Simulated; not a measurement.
# AlCo (Pm-3m): energy less the reference against strain, fitted and tested on a withheld row

System: AlCo (Pm-3m), 1 Al and 1 Co in the cell. From the study “AlCo (Pm-3m): modes against uniaxial strain along [110]”.

Method: DFT PBEsol, scalar-relativistic, plane waves, PAW; PAW set soft_1. Settings shared by all rows: cutoff 420 eV. The runs are without spin polarisation, although Co often carries a moment. The PAW files were made for PBE; the program adapts parts of them to the functional of the run, but their partial waves stay those of PBE, an approximation that was not tested in this session. Only the zone centre was solved, so an instability at another wavevector cannot show here.

Stress is positive in compression; energies are extrapolated to zero smearing, and E0 is that at rest; the edges not held and the atoms are relaxed in each cell; all runs use 16×16×16 k points and Methfessel-Paxton smearing of 0.2 eV.

Computed values, one withheld:

```csv
strain (%),energy less the reference (meV/atom)
-4,17.97
-3,10.11
-2,4.49
-1,1.12
0,0.00
1,1.12
2,4.41
3,9.79
4,?
```

Choose a law, fit it, and give the withheld energy less the reference (strain = 4 %).

**Law.** Counted from rest, the energy starts with the square of the strain, and a cubic term holds the first anharmonic part. In symbols, E = c2 x² + c3 x³, x in %, with energy less the reference in meV/atom.

**Fit.** Least squares on 7 rows gives c2 = 1.1049 and c3 = -0.0049084.

```csv
strain (%),computed,fit,computed − fit
-4,17.97,17.993,-0.023
-3,10.11,10.077,0.033
-2,4.49,4.459,0.031
-1,1.12,1.110,0.010
1,1.12,1.100,0.020
2,4.41,4.380,0.030
3,9.79,9.812,-0.022
```

The cubic term is negative, so stretching costs less than compression of the same size.

**Prediction.** At strain = 4 % the law predicts 17.364 meV/atom. The computed value is 17.15 meV/atom, 0.214 below the prediction. The row lies beyond the fitted rows, so this is an extrapolation. The miss is 8.5 times the rms residual of the fit, 0.025.

Wall times in the study that this comes from, which may hold more runs than are used here (PBEsol, AlCo, 2 atoms, cutoff 420 eV), all on 4 threads of Arm Neoverse V1, shared host:

| run | k-mesh | runs | wall time |
| --- | --- | --- | --- |
| cell relaxation | 14×14×14 | 1 | 3 s |
| cell relaxation | 16×16×16 | 9 | 3.5 to 16 s each |
| DFPT phonons | 16×16×16 | 9 | 8.8 to 37 s each |

[Logs are printed without paths, hosts, clocks, repeated set-up lines and the standing remarks that a program may print on its own settings, such as how far it seeks lower states.]

[Hosts, paths, dates, database ids (printed as entryN), source tags and the programs' standing remarks are cut or masked in the printed files.]
